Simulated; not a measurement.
# V_i (10-fold void) in LiMgVO4 (Cmcm), charge +1, part 2 of 2

How does the lattice of LiMgVO4 (Cmcm) respond to V_i (10-fold void) at charge +1, and which states lie at the filling edge? The model is a cell of 56 host atoms with 1 V put in.

Plane-wave PAW DFT, PBEsol; relaxation and single points of a defect supercell at fixed charge in a uniform background.

So far: The structure; Relaxing the atoms, PBEsol.

### 3. Levels and charges at this geometry

Level of this step: plane-wave PAW DFT, PBEsol; single point of a charged defect supercell on the structure relaxed with PBEsol.

The relaxed structure is kept and the sampling changed to a 2×2×2 shifted mesh. This run also reports how far each state near the gap is spread.

The sampling is now a 2×2×2 shifted mesh.

Contents of qp1.point/input.yaml:

```yaml
crystal:
  checkpoint: "../qp1.relax.run"
  host: checkpoint
total_charge: 1
basis:
  ecutwfc: 420
  xc_grid: 2
hamiltonian:
  xc: pbesol
kpoints:
  mp_grid: { grid: [2, 2, 2], shift: [0.5, 0.5, 0.5] }
scf:
  occupations: { method: fermi_dirac, width: 0.01 }
  max_iter: 100
output:
  forces: true
  eigenvalues: true
  charged_corrections:
    epsilon: [3.63, 3.69, 3.6]
    static_epsilon: [12.15, 8.58, 7.38]
    defect_position: [0.512065, 0.487935, 0.487935]
  eigenstates: { localisation: true }
  populations: true
  band_densities: [{ bands: [v1, v1] }, { bands: [c1, c1] }]
  write_density: true
  write_potential: true
  volumetric_format: npy
  elf: true
checkpoint:
  read: "../qp1.relax.run"
  write: "../qp1.point.run"
  compress: false
  write_wavefunctions: false
  write_every: 100000
```

Command:

```
dft run input.yaml --threads 4 --pin off --max-ram 7536MiB --backend cpu --events-out ev --progress --plain --runs-dir out
```

Numbers of over 12 decimals in the logs are rounded to 6 here.

The program printed:

```text
[...]
crystal.checkpoint: the structure is that of <dir>, a `relax` run, at its step 13: its result, under pbesol at a charge of 1 e; 57 atoms read, 0 with a starting moment; crystal.structure_sha256 for this input is
[...]
Crystal: 57 atoms, lattice volume = 599.453 Å³
Basis set: ecut = 420 eV, 11639 PW (Γ), exchange–correlation on 144×120×144 points (8 copies of the dense FFT grid, shifted against one another)
Bands: 263, of which v1, the nominal top of the filled ones, is band 206 counted from 1 (205 counted from 0)
Symmetry: 1 space group operations
[...]
k-points: 4 of 8 (time reversal used)
[...]
Stability of the state it starts from, as read at its close in the unpolarized treatment: not read negative (Ritz values of 1 − χ₀K, real part plus size of imaginary part, from 1.2 to 1.4, by its mixing steps under no symmetry)
[...]
iter 1 solved again at ethr=3.19e-7 eV; its pass at ethr=3.10e-3 eV (dr2=1.32e-3 eV) is discarded
[...]
SCF iter  10: F=-60900.903064 eV  HF=-60900.903064 eV  |F-HF|=2.98e-8  |Δ(HF+E_count)|=   1.73e-8  Δρ=2.81e-6  dr2=5.67e-8  ethr=2.43e-11  ⟨swp⟩=7.0  Hψ=5370  notcnv=0
SCF 1 converged in 10 iterations: F = -60900.903064 eV  dr2 = 5.67e-8
[...]
SCF converged after 10 iterations
Free energy (F): -60900.903064 eV
[...]
Internal energy: -60900.902625 eV  (E = F + TS)
E sigma→0 (E₀):  -60900.902844 eV
Entropy (-TS):   -0.000439 eV (-0.008 meV/atom)
Fermi energy:    8.748165 eV
[...]
--- Forces (eV/Å), atoms counted from 1 ---
  atom   1  Li     0.00332341    -0.00274200    -0.00341563
  atom   2  Li     0.00797892     0.00222893     0.00287565
  [... 15 atoms left out ...]
  atom  18  V     -0.00389438    -0.00415827    -0.00586953
  [... 4 atoms left out ...]
  atom  23  V      0.00220077     0.00413706     0.00656862
  [... 1 atom left out ...]
  atom  25  O      0.00236199     0.00793169     0.01417433
  [... 5 atoms left out ...]
  atom  31  O      0.01299858     0.00065177     0.00496608
  [... 2 atoms left out ...]
  atom  34  O     -0.00999339    -0.00256147    -0.00323717
  [... 9 atoms left out ...]
  atom  44  O     -0.00078450    -0.00649485    -0.01522134
  atom  45  O      0.00419573     0.00649128     0.01086375
  [... 6 atoms left out ...]
  atom  52  O     -0.00389676    -0.00620956    -0.00826969
  [... 4 atoms left out ...]
  atom  57  V     -0.00350934     0.00179637     0.00119583
  max |Σ_I F_I| component: 1.14e-4 eV/Å
[...]
F Makov-Payne    = n/a  (the rows are of the electrons' constant alone; dft place-levels tells what screens the charge)
[...]
--- Band table (eV) ---
[...]
[... further k-points left out ...]
--- Löwdin populations: 57 sites ---
  site symbol       q [e]
     0     Li      2.2893
     1     Li      2.2853
  [... 15 atoms left out ...]
    17      V     11.7644
  [... 4 atoms left out ...]
    22      V     11.7646
  [... 1 atom left out ...]
    24      O      6.7285
  [... 5 atoms left out ...]
    30      O      6.8411
  [... 2 atoms left out ...]
    33      O      6.8408
  [... 9 atoms left out ...]
    43      O      6.7285
    44      O      6.9260
  [... 6 atoms left out ...]
    51      O      6.9259
  [... 4 atoms left out ...]
    56      V     12.0377
  spilling = 0.005446 (of n_electrons = 412.000000)
--- Band densities, each state counted as filled ---
  window                                       electrons  max residual (eV)  cut levels
  bands: [v1, v1]                               2.000000             1.9e-9           0
  bands: [c1, c1]                               2.000000             6.0e-7           0
```

The job ended after 62 s (4 threads of Arm Neoverse V1, shared host; peak memory 3.1 GiB; 4 min of CPU time).

Under PBEsol at a 2×2×2 shifted mesh the largest force component on this structure is 0.04 eV/Å.

From eigenstates.tsv, first k-point; energies on the run's zero. The participation number counts the atoms that a state is spread over, of 57; bands count from 0.

```tsv
spin	band	energy (eV)	occupation	participation	largest share on	share
both	200	5.422	2.00	24.3	O32	0.08
both	201	5.442	2.00	24.5	O53	0.07
both	202	5.561	2.00	23.8	O26	0.08
both	203	5.655	2.00	17.1	O39	0.10
both	204	7.311	2.00	3.9	V57	0.47
both	205	8.681	2.00	5.1	V57	0.37
both	206	8.817	0.00	2.1	V57	0.68
both	207	8.854	0.00	4.1	V18	0.35
both	208	8.937	0.00	4.5	V18	0.33
both	209	9.123	0.00	4.7	V23	0.32
both	210	9.275	0.00	10.7	V20	0.18
```

Under PBEsol at the first k-point of a 2×2×2 shifted mesh, the highest filled state is spread over 5 of 57 atoms, and the lowest empty one, 0.14 eV above it, is spread over 2 of 57 atoms.

Löwdin populations of the atoms near the centre, and their excess over far atoms of the same element, which can also hold differences between inequivalent host sites (the log counts sites from 0):

```tsv
atom	distance from the centre (Å)	electrons	excess
V57	0.14	12.038	0.345
O31	1.97	6.841	-0.011
O45	1.99	6.926	0.074
O44	2.01	6.728	-0.124
O25	2.02	6.729	-0.123
O34	2.16	6.841	-0.011
O52	2.17	6.926	0.074
V23	2.20	11.765	0.072
```

Smooth density of the highest filled band in the bc plane at fractional x = 0.512, through the centre, with atoms of Li and Mg and O and V within 0.45 Å of it.

Ten steps, logarithmic in the rise over the least value, from '_' (0.00 Å⁻³) to '@' (0.76 Å⁻³), each cell a mean:
```
______________________________________________
______________________________________________
______________________________________________
______________________________________________
______________________________________________
______________________________________________
______________________________________________
______________________________________________
______________..::::..__________..____________
______......__::==++==__::..__..--::..________
______..--==::..==##%%++**--..::++++::________
________--++++....++%%@@%%==____==**::________
________..==**::__--%%@@@@%%==..==##++::______
________..==**==..--****##%%**--__----::..____
________..::--::____::::..====--..__....______
____________..____________..::::..____________
______________________________________________
______________________________________________
______________________________________________
______________________________________________
______________________________________________
______________________________________________
______________________________________________
______________________________________________
```
Columns run along b (8.4 Å), rows up along c (10.2 Å). Atoms in or near the plane, at fractional coordinates: Li at (0.29, 0.20), Li at (0.19, 0.68), Li at (0.81, 0.32), Li at (0.71, 0.80), Mg at (0.00, 0.00), Mg at (0.00, 0.50), O at (0.26, 0.49), O at (0.26, 0.99), O at (0.74, 0.01), O at (0.74, 0.51), V at (0.50, 0.50).

Smooth density of the lowest empty band in the bc plane at fractional x = 0.512, through the centre, with atoms of Li and Mg and O and V within 0.45 Å of it.

Values in Å⁻³, 13 rows by 16 columns, each cell a mean:
```
0.0 0.0 0.0 0.0 0.0 0.0 0.0 0.0 0.0 0.0 0.0 0.0 0.0 0.0 0.0 0.0
0.0 0.0 0.0 0.0 0.0 0.0 0.0 0.0 0.0 0.0 0.0 0.0 0.0 0.0 0.0 0.0
0.0 0.0 0.0 0.0 0.0 0.0 0.0 0.0 0.0 0.0 0.0 0.0 0.0 0.0 0.0 0.0
0.0 0.0 0.0 0.0 0.0 0.0 0.0 0.0 0.0 0.0 0.0 0.0 0.0 0.0 0.0 0.0
0.0 0.0 0.0 0.0 0.0 0.0 0.0 0.0 0.0 0.0 0.0 0.0 0.0 0.0 0.0 0.0
0.0 0.0 0.0 0.0 0.0 0.0 0.0 0.3 0.3 0.0 0.0 0.0 0.0 0.0 0.0 0.0
0.0 0.0 0.0 0.0 0.0 0.0 0.1 0.9 1.1 0.1 0.0 0.0 0.0 0.0 0.0 0.0
0.0 0.0 0.0 0.0 0.0 0.0 0.0 0.2 0.5 0.0 0.0 0.0 0.0 0.0 0.0 0.0
0.0 0.0 0.0 0.0 0.0 0.0 0.0 0.0 0.0 0.0 0.0 0.0 0.0 0.0 0.0 0.0
0.0 0.0 0.0 0.0 0.0 0.0 0.0 0.0 0.0 0.0 0.0 0.0 0.0 0.0 0.0 0.0
0.0 0.0 0.0 0.0 0.0 0.0 0.0 0.0 0.0 0.0 0.0 0.0 0.0 0.0 0.0 0.0
0.0 0.0 0.0 0.0 0.0 0.0 0.0 0.0 0.0 0.0 0.0 0.0 0.0 0.0 0.0 0.0
0.0 0.0 0.0 0.0 0.0 0.0 0.0 0.0 0.0 0.0 0.0 0.0 0.0 0.0 0.0 0.0
```
Columns run along b (8.4 Å), rows up along c (10.2 Å). Atoms in or near the plane, at fractional coordinates: Li at (0.29, 0.20), Li at (0.19, 0.68), Li at (0.81, 0.32), Li at (0.71, 0.80), Mg at (0.00, 0.00), Mg at (0.00, 0.50), O at (0.26, 0.49), O at (0.26, 0.99), O at (0.74, 0.01), O at (0.74, 0.51), V at (0.50, 0.50).

Electrostatic potential energy in the bc plane at fractional x = 0.512, through the centre, with atoms of Li and Mg and O and V within 0.45 Å of it. With pseudopotentials it is smooth inside the atoms' cores, unlike the true potential.

Values in eV, 13 rows by 16 columns, each cell a mean:
```
-32 -12   6 -14 -32  -8  10  11  11  10   9  -5 -14   4   4 -18
  6   6   9  11   9  10  11  11  11   9   1  -5   4  10  11   9
 11  10   8   9  11  12  12  12  12  11   2 -17 -11   7  11  12
 11   7 -10 -14   3  10  11  12  12  12  11   8   6   9  11  11
 10   9   0 -14  -4   8   8   8  10  11  11  11  11  11   9   9
 -6   6   9   3   4   6  -6 -16 -11   3   2 -14  -4   8   0 -13
-39 -12   5 -25 -34  -7 -10 -21 -19 -17  -1 -28 -32  -1  -3 -34
-11  -2   7   4  -9  -1   6  -5 -15  -9   5   7   4   9   8   0
 10  10  11  11  11  12  12  11  10   9   9   3 -10  -4   8  11
 12  12  10   8   7  10  12  12  12  12  11   8  -4  -8   5  11
 12  12   9  -1 -13  -1   9  12  12  12  12  12  10   9   9  10
  7  10  11   8   1   2   9  11  10  10   9   6  10  10   6   4
-27  -2   7 -11 -10   8  11  11  10   9  -1 -33 -27   3  -5 -32
```
Columns run along b (8.4 Å; values clipped at the 3rd and 97th percentile), rows up along c (10.2 Å). Atoms in or near the plane, at fractional coordinates: Li at (0.29, 0.20), Li at (0.19, 0.68), Li at (0.81, 0.32), Li at (0.71, 0.80), Mg at (0.00, 0.00), Mg at (0.00, 0.50), O at (0.26, 0.49), O at (0.26, 0.99), O at (0.74, 0.01), O at (0.74, 0.51), V at (0.50, 0.50).

### 4. Summary of results

| Quantity | Value |
| --- | --- |
| charge | +1 |
| total moment | none, the run has no spin polarisation |
| energy over the lowest state of this charge, uncorrected | 2.22 eV |
| energy gained in the first finished relaxation of this state as set up | 5.30 eV, from the start as set up |
| largest displacement from the places given at the start | 0.84 Å |
| neighbours of V57 | O 2.01, O 2.01, O 2.06, O 2.06, O 2.08, O 2.08 Å |
| highest filled state at the first k-point | spread over 5 of 57 atoms |
| lowest empty state at the first k-point | 0.14 eV above it, spread over 2 of 57 atoms |

**Reading.** At charge +1 the cell relaxes by 5.30 eV from its start (a figure that depends in part on that start) in its first finished relaxation; after the last one (PBEsol) atoms stand up to 0.84 Å from the places given at the start; at the first k-point the highest filled state is spread over 5 of 57 atoms and the lowest empty one lies 0.14 eV above it. Another run of this charge, with another spin or start, lies 2.22 eV lower under PBEsol at a 2×2×2 shifted mesh, so this is not the ground state. The energy fell by 5.298 eV from the randomly displaced start; against the sites as typed, Li2 ends farthest off, by 0.84 Å, once the mean shift is taken out. Keep in mind: the images are only 8.4 Å apart; PBEsol makes the gap too small and tends to spread out bound carriers.

[Logs are printed without paths, hosts, clocks, repeated set-up lines and the standing remarks that a program may print on its own settings, such as how far it seeks lower states.]

[Hosts, paths, dates, database ids (printed as entryN), source tags and the programs' standing remarks are cut or masked in the printed files.]

[A defect's name tells the site on which it was built; relaxed atoms can leave that site.]

[For some hosts the program warned that the k-mesh of the response run may be too coarse for force constants and the static dielectric constant; such warnings are not shown here.]
